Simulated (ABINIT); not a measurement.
## Excitons of CsAuBr3 (I4/mmm): kernels and approximations

Wanted: excitons and ε₂ of CsAuBr3 (I4/mmm), with cost.

Method: LDA and many-body steps on it, plane waves, in ABINIT 10.8.3.

This is a report of a sequence of runs, with most program output left out.

## (1) The starting structure

It takes space group I4/mmm (No. 139, tetragonal). The conventional cell has a = 7.759 Å, b = 7.759 Å, c = 11.308 Å, α = 90.00°, β = 90.00°, γ = 90.00°. Nearest to Cs lie 12 Br at 3.90 to 3.95 Å. Nearest to Au lie 4 Br at 2.44 Å. Nearest to Au lie 6 Br at 2.40 to 3.05 Å. Nearest to Br lie 2 Au at 2.44 to 3.05 Å and 4 Cs at 3.95 Å. Br has 2 Au at 2.40 to 3.25 Å and 4 Cs at 3.90 Å nearest. Farther neighbours and most contacts between anions are not listed.

As a file:

```cif
data_structure
_symmetry_space_group_name_H-M 'I4/mmm'
_symmetry_Int_Tables_number 139
_cell_length_a 7.7592
_cell_length_b 7.7592
_cell_length_c 11.3079
_cell_angle_alpha 90.000
_cell_angle_beta 90.000
_cell_angle_gamma 90.000
_cell_volume 680.79
loop_
_atom_site_label
_atom_site_type_symbol
_atom_site_symmetry_multiplicity
_atom_site_Wyckoff_symbol
_atom_site_fract_x
_atom_site_fract_y
_atom_site_fract_z
_atom_site_occupancy
Cs1 Cs 4 d 0.00000 0.50000 0.25000 1
Au1 Au 2 a 0.00000 0.00000 0.00000 1
Au2 Au 2 b 0.50000 0.50000 0.00000 1
Br1 Br 8 h 0.22200 0.22200 0.00000 1
Br2 Br 4 e 0.50000 0.50000 0.21220 1
```

The cell and positions come from the Crystallography Open Database and are kept as given unless a step says otherwise. Spin-orbit coupling is left out unless a step names it.

## (2) Empty states on the mesh, 2×2×2 mesh, 250 bands

This step: ABINIT 10.8.3; DFT, LDA, plane waves, norm-conserving pseudopotentials.

The sums over transitions need many empty states on a uniform mesh; this step solves for them.

run.abi

```
acell 3*1.0 Angstrom
rprim 
  -3.879600000000 3.879600000000 5.653950000000
  3.879600000000 -3.879600000000 5.653950000000
  3.879600000000 3.879600000000 -5.653950000000
ntypat 3
znucl 55 79 35
natom 10
typat 1 1 2 2 3 3 3 3 3 3
xred 
  0.750000000000 0.250000000000 0.500000000000
  0.250000000000 0.750000000000 0.500000000000
  0.000000000000 0.000000000000 0.000000000000
  0.500000000000 0.500000000000 0.000000000000
  0.222000000000 0.222000000000 0.444000000000
  0.222000000000 0.778000000000 0.000000000000
  0.778000000000 0.778000000000 0.556000000000
  0.778000000000 0.222000000000 0.000000000000
  0.712200000000 0.712200000000 0.000000000000
  0.287800000000 0.287800000000 0.000000000000
pp_dirpath "pseudos"
pseudos "Cs.upf, Au.upf, Br.upf"
ecut 28
ngkpt 2 2 2
nshiftk 1
shiftk 0 0 0
kptopt 1
chksymbreak 0
iscf -2
irdden 1
istwfk *1
nband 250
nbdbuf 22
tolwfr 1e-09
nstep 60
prtvol 0
indata_prefix "in"
outdata_prefix "out"
tmpdata_prefix "tmp"
```

On the command line:

```bash
> OMP_NUM_THREADS=1 mpirun -n 4 abinit run.abi > log
```

Wall time 3.9 min (4 MPI ranks of Arm Neoverse V2, shared host); peak memory 0.77 GiB; 16 min of CPU time.

Numbers from this step:

- gap: 0.9502 eV
- k of the valence top: 0.5, 0, 0
- k of the conduction bottom: 0.5, 0, 0
- least direct gap: 0.9502 eV
- k points computed: 4
- lowest point of the top converged band, above the valence top: 33.00 eV

On this mesh the gap is 0.950 eV.

The density comes from a self-consistent run that is not shown.

## (3) Screening, 2×2×2 mesh, 228 bands, screening to 95.2 eV

The RPA dielectric matrix is built and inverted for each q.

This step: RPA screening on LDA, plane waves, norm-conserving pseudopotentials.

Edit run.abi of step 2 so:

```diff
@@ -28,10 +28,11 @@
 chksymbreak 0
-iscf -2
-irdden 1
 istwfk *1
-nband 250
-nbdbuf 22
-tolwfr 1e-09
-nstep 60
-prtvol 0
+occopt 1
+irdwfk 1
+optdriver 3
+nband 228
+ecuteps 3.5
+inclvkb 2
+awtr 1
+symchi 1
 indata_prefix "in"
```

Wall time 7.1 min (4 MPI ranks); peak memory 11 GiB.

Numbers from this step:

```
ε∞ with local fields, on this mesh, along the program's q direction : 21.22
the same without local fields                                       : 25.75
plasma frequency                                                    : 19.92 eV
plane waves in the screening matrix                                 : 725
```

Local fields lower ε∞ by 18 %. On a Γ-centred mesh this coarse the value itself is usually too large, while a short band sum pulls it down.

## (4) Self-energy, 2×2×2 mesh, 228 bands, screening to 95.2 eV

The self-energy is evaluated for the states that the input lists, and the levels follow from it, in one-shot runs by the linearised quasiparticle equation.

This step: G0W0 on LDA, plane waves, norm-conserving pseudopotentials.

Edit run.abi of step 3 so:

```diff
@@ -31,8 +31,17 @@
 irdwfk 1
-optdriver 3
+optdriver 4
 nband 228
+gwcalctyp 0
+ecutsigx 28
+symsigma 1
+nkptgw 2
+kptgw 
+  0.5000000000 0.0000000000 0.0000000000
+  0.0000000000 0.0000000000 0.0000000000
+bdgw 
+  48 51
+  48 51
 ecuteps 3.5
-inclvkb 2
-awtr 1
-symchi 1
+irdscr 1
+ppmodel 1
 indata_prefix "in"
```

Elapsed: 74 s, on 4 MPI ranks; peak memory 8.4 GiB.

Numbers from this step:

| Quantity | Value |
| --- | --- |
| G0W0 gap on the points computed | 1.702 eV |
| starting gap on the mesh | 0.9502 eV |
| k of the valence top | 0.5, 0, 0 |
| k of the conduction bottom | 0.5, 0, 0 |
| least direct G0W0 gap on the computed points | 1.702 eV |

The gap on the mesh goes from 0.95 eV to 1.70 eV, a correction of +0.75 eV.

The gap opens by 0.752 eV; the next steps shift the empty bands rigidly by 0.752 eV.

## (5) Excitons

Optical absorption needs the electron-hole interaction, solved here in a basis of vertical transitions on the mesh.

This step: Bethe-Salpeter equation on LDA with a scissors shift, plane waves, norm-conserving pseudopotentials.

Edit run.abi of step 4 so:

```diff
@@ -31,17 +31,17 @@
 irdwfk 1
-optdriver 4
-nband 228
-gwcalctyp 0
-ecutsigx 28
-symsigma 1
-nkptgw 2
-kptgw 
-  0.5000000000 0.0000000000 0.0000000000
-  0.0000000000 0.0000000000 0.0000000000
-bdgw 
-  48 51
-  48 51
+optdriver 99
+bs_calctype 1
+mbpt_sciss 0.752 eV
+bs_loband 25
+nband 58
+bs_exchange_term 1
+bs_coulomb_term 11
+bs_coupling 0
+bs_algorithm 1
+bs_freq_mesh 0 8 0.05 eV
+zcut 0.15 eV
 ecuteps 3.5
+ecutwfn 14
+inclvkb 2
 irdscr 1
-ppmodel 1
 indata_prefix "in"
```

Run time: 7.5 min. Hardware: 4 MPI ranks; peak memory 1.6 GiB.

This step gave:

```
direct gap of the transition levels                            : 1.702 eV
transitions in the window                                      : 1800
first strong exciton (over a fiftieth of the strongest listed) : 1.505 eV
lowest state                                                   : 1.505 eV
binding of the lowest state below the direct gap               : 0.1974 eV
Coulomb term of one mesh cell                                  : 0.1380 eV
```

The binding is 1.4 times the screened Coulomb term of one mesh cell (0.14 eV), so it is not shown settled.

The lowest state lies at 1.505 eV, 0.197 eV under the direct gap.

Lines within 3 meV are set at the lowest of them, and the highest group, which the list may cut short, is left out. Lines of the exciton spectrum (strongest = 100):

```
position (eV)  oscillator strength, relative
        1.505                            100
        1.563                            0.2
        1.602                             90
        1.674                            8.2
        2.027                            0.3
        2.060                            1.8
        2.071                            0.1
        2.104                            5.5
        2.117                            0.8
        2.179                            0.0
        2.188                            0.1
        2.197                            0.0
        2.231                            8.8
        2.249                            0.0
        2.267                            0.2
```

The ε₂ has structure finer than the step of the table below, so its rows give means over 0.25 eV, whole bins alone (the curve runs from 0 to 7.95 eV). Peaks (eV: height): BSE 1.550: 37.6; no electron-hole interaction 1.700: 44.4; Kohn-Sham, no shift 0.950: 44.2.

Mean over the three Cartesian directions of q; broadening 0.15 eV; transition window only. Limits: finite bands, cutoff and mesh; d shell near the gap, gap tends to lie low; no spin-orbit coupling; coarse k mesh; exciton not shown settled in the k mesh. Table of ε₂ by photon energy; means over each step:

```
photon energy (eV)    BSE  no electron-hole interaction  Kohn-Sham, no shift
              0.25  0.289                         0.231                 1.38
              0.50  0.676                         0.526                 4.42
              0.75   1.37                          1.00                 18.1
              1.00   3.06                          1.98                 34.7
              1.25   9.77                          4.78                 11.8
              1.50   31.1                          18.1                 8.46
              1.75   19.1                          35.1                 6.94
              2.00   7.68                          12.1                 2.49
              2.25   8.18                          8.57                 1.84
              2.50   5.18                          7.08                 2.53
              2.75   2.83                          2.59                 1.90
              3.00   2.65                          1.90                 1.25
              3.25   1.83                          2.58                 1.14
              3.50   1.28                          1.95                 1.43
              3.75   1.15                          1.29                 3.20
              4.00   1.27                          1.17                 3.98
              4.25   2.51                          1.45                 3.34
              4.50   4.32                          3.21                 4.61
              4.75   2.85                          4.02                 3.18
              5.00   3.59                          3.35                 3.50
              5.25   3.36                          4.63                 4.32
              5.50   2.89                          3.21                 2.98
              5.75   4.63                          3.50                 2.16
              6.00   4.29                          4.34                 2.21
              6.25   2.89                          3.00                 3.10
              6.50   2.38                          2.17                 3.54
              6.75   2.77                          2.22                 3.20
              7.00   3.28                          3.10                 3.25
              7.25   2.98                          3.54                 3.49
              7.50   2.82                          3.21                 3.32
              7.75   3.15                          3.25                 1.90
```

## (6) Triplet (no exchange term)

Edit run.abi of step 5 so:

```diff
@@ -34,5 +34,5 @@
 mbpt_sciss 0.752 eV
-bs_loband 25
-nband 58
-bs_exchange_term 1
+bs_loband 33
+nband 52
+bs_exchange_term 0
 bs_coulomb_term 11
@@ -40,3 +40,3 @@
 bs_algorithm 1
-bs_freq_mesh 0 8 0.05 eV
+bs_freq_mesh 0 6 0.05 eV
 zcut 0.15 eV
```

It took 46 s on 4 MPI ranks; peak memory 1.2 GiB.

The lowest triplet lies at 1.397 eV; without spin-orbit coupling triplets are dark, so no spectrum is read.

## (7) Beyond Tamm-Dancoff

Edit run.abi of step 6 so:

```diff
@@ -36,5 +36,5 @@
 nband 52
-bs_exchange_term 0
+bs_exchange_term 1
 bs_coulomb_term 11
-bs_coupling 0
+bs_coupling 1
 bs_algorithm 1
```

The job ended after 68 s (4 MPI ranks; peak memory 1.2 GiB).

This step gave:

| Property | Result |
| --- | --- |
| direct gap of the transition levels | 1.702 eV |
| transitions in the window | 408 |
| lowest state | 1.51 eV |
| binding of the lowest state below the direct gap | 0.1920 eV |
| Coulomb term of one mesh cell | 0.1380 eV |

The binding is 1.4 times the screened Coulomb term of one mesh cell (0.14 eV), so it is not shown settled.

The lowest state lies at 1.510 eV, 0.192 eV under the direct gap.

Mean over the three Cartesian directions of q; broadening 0.15 eV; transition window only. Limits: finite bands, cutoff and mesh; d shell near the gap, gap tends to lie low; no spin-orbit coupling; coarse k mesh; exciton not shown settled in the k mesh. ε₂ against photon energy; read off at these points:

```
photon energy (eV)    BSE  no electron-hole interaction  Kohn-Sham, no shift
              0.00      0                             0                    0
              0.20  0.206                         0.179                 1.01
              0.40  0.453                         0.388                 2.62
              0.60  0.807                         0.670                 6.61
              0.80   1.41                          1.11                 22.0
              0.95   2.24                          1.65                 44.2
              1.00   2.67                          1.90                 39.9
              1.20   6.12                          3.66                 12.9
              1.40   19.7                          8.85                 8.19
              1.55   34.9                          22.0                 8.53
              1.60   33.4                          30.4                 9.38
              1.70   22.1                          44.4                 8.74
              1.80   12.4                          31.5                 5.36
              2.00   6.39                          10.7                 2.31
              2.20   7.02                          8.13                 1.73
              2.40   7.41                          9.82                 2.14
              2.60   3.37                          4.27                 2.81
              2.80   2.63                          2.12                 1.57
              3.00   2.49                          1.81                 1.20
              3.20   1.91                          2.38                 1.09
              3.40   1.23                          2.54                 1.13
              3.60   1.07                          1.49                 1.73
              3.80   1.15                          1.19                 3.74
              4.00   1.16                          1.13                 3.85
              4.20   1.71                          1.21                 2.91
              4.40   3.92                          2.03                 3.81
              4.50   4.38                          2.94                 4.32
              4.60   3.38                          4.57                 4.20
              4.80   2.35                          3.28                 2.14
              5.00   3.34                          3.05                 2.44
              5.20   3.45                          4.14                 3.52
              5.40   2.08                          3.69                 2.16
              5.60   2.58                          2.01                 1.44
              5.80   3.50                          2.93                 1.04
```

## (8) Model screening

Edit run.abi of step 7 so:

```diff
@@ -34,9 +34,9 @@
 mbpt_sciss 0.752 eV
-bs_loband 33
-nband 52
+bs_loband 25
+nband 58
 bs_exchange_term 1
-bs_coulomb_term 11
-bs_coupling 1
-bs_algorithm 1
-bs_freq_mesh 0 6 0.05 eV
+bs_coulomb_term 21
+bs_coupling 0
+bs_algorithm 2
+bs_freq_mesh 0 8 0.05 eV
 zcut 0.15 eV
@@ -45,3 +45,6 @@
 inclvkb 2
-irdscr 1
+mdf_epsinf 21.22
+irdden 1
+bs_haydock_niter 300
+bs_haydock_tol -0.02 0
 indata_prefix "in"
```

Elapsed: 7.4 min, on 4 MPI ranks; peak memory 1.5 GiB.

Numbers from this step:

```
direct gap of the transition levels : 1.702 eV
transitions in the window           : 1800
Coulomb term of one mesh cell       : 0.1380 eV
```

## (9) The runs together

Times are wall times on 4 MPI ranks of Arm Neoverse V2, shared host, good to a factor of about two.

```
                       run   mesh  transitions  broadening (eV)  direct gap (eV)  lowest state (eV)  binding (eV)  mesh cell's term (eV)  tallest peak (eV)  height     time
                  excitons  2×2×2         1800             0.15            1.702              1.505         0.197                  0.138               1.55    37.6  7.5 min
triplet (no exchange term)  2×2×2          408             0.15            1.702              1.397         0.305                  0.138                  -       -     46 s
       beyond Tamm-Dancoff  2×2×2          408             0.15            1.702              1.510         0.192                  0.138               1.55    34.9     68 s
           model screening  2×2×2         1800             0.15            1.702                  -             -                  0.138               1.60    39.7  7.4 min
```

## (10) Outcome

| Property | Result |
| --- | --- |
| excitons | lowest state 1.505 eV (not settled in the k mesh) |
| triplet (no exchange term) | lowest state 1.397 eV |
| beyond Tamm-Dancoff | lowest state 1.510 eV (not settled in the k mesh) |
| model screening | tallest peak 1.6 eV |

**Reading.** On the 2×2×2 mesh the lowest exciton lies at 1.505 eV, 0.197 eV below the direct gap; one cell of the mesh carries a screened Coulomb term of 0.14 eV by a cubic estimate, rough for this lattice, so this binding is not shown settled. Triplet (no exchange term), against «excitons (2×2×2)»: the lowest state moves by −0.107 eV (keys changed: bs_loband, nband, bs_exchange_term and bs_freq_mesh). Triplets are dark. Beyond Tamm-Dancoff, against «excitons (2×2×2)»: the lowest state stays within 0.01 eV (keys changed: bs_loband, nband, bs_coupling and bs_freq_mesh). Model screening, against «excitons (2×2×2)»: the tallest peak goes from 1.55 eV to 1.60 eV (keys changed: bs_coulomb_term, bs_algorithm, irdscr, mdf_epsinf, irdden, bs_haydock_niter and bs_haydock_tol). For «beyond Tamm-Dancoff» the program prints the energy to 0.01 eV alone, so further digits and smaller shifts mean nothing. A rigid shift treats all transitions alike. In the G0W0 table the openings from the upper filled bands to the empty bands at the same k run from +0.75 to +1.38 eV (median +1.34), where the shift is +0.75 eV, so peaks stand off by such differences. Lines within a few meV of each other can be one level split by numerical noise, or distinct levels. Screening is static and electronic alone, and only transitions inside the band window count. The 2×2×2 mesh is coarse for this cell, which bears on the long-range parts of exchange and screening. A d shell, filled or nearly so, lies near the gap. One-shot GW converges very slowly in bands there, not always from below, and on a semilocal start the gap tends to come out low; starts rich in exact exchange can overshoot instead. The many-body steps are scalar-relativistic: spin-orbit coupling is not in them.

[Paths, hosts, dates, memory and timing lines, banners, echoed tables and standing remarks are left out of the program output.]

[Logs are printed without paths, hosts, clocks, repeated set-up lines and the standing remarks that a program may print on its own settings, such as how far it seeks lower states.]

[Runs of the session that timed out or met a known fault of the program may be left out.]

[Hosts, paths, dates, database ids (printed as entryN), source tags and the programs' standing remarks are cut or masked in the printed files.]

[G0W0 gaps are taken among the corrected bands and points alone; a level outside them can change the order at an edge.]

[Where the unnamed code stands beside ABINIT at settings called matched, ABINIT's density can come from a denser mesh and the files from another edition; pairs whose starting gaps differed by over 0.03 eV were left out, so agreement reads better than it is.]
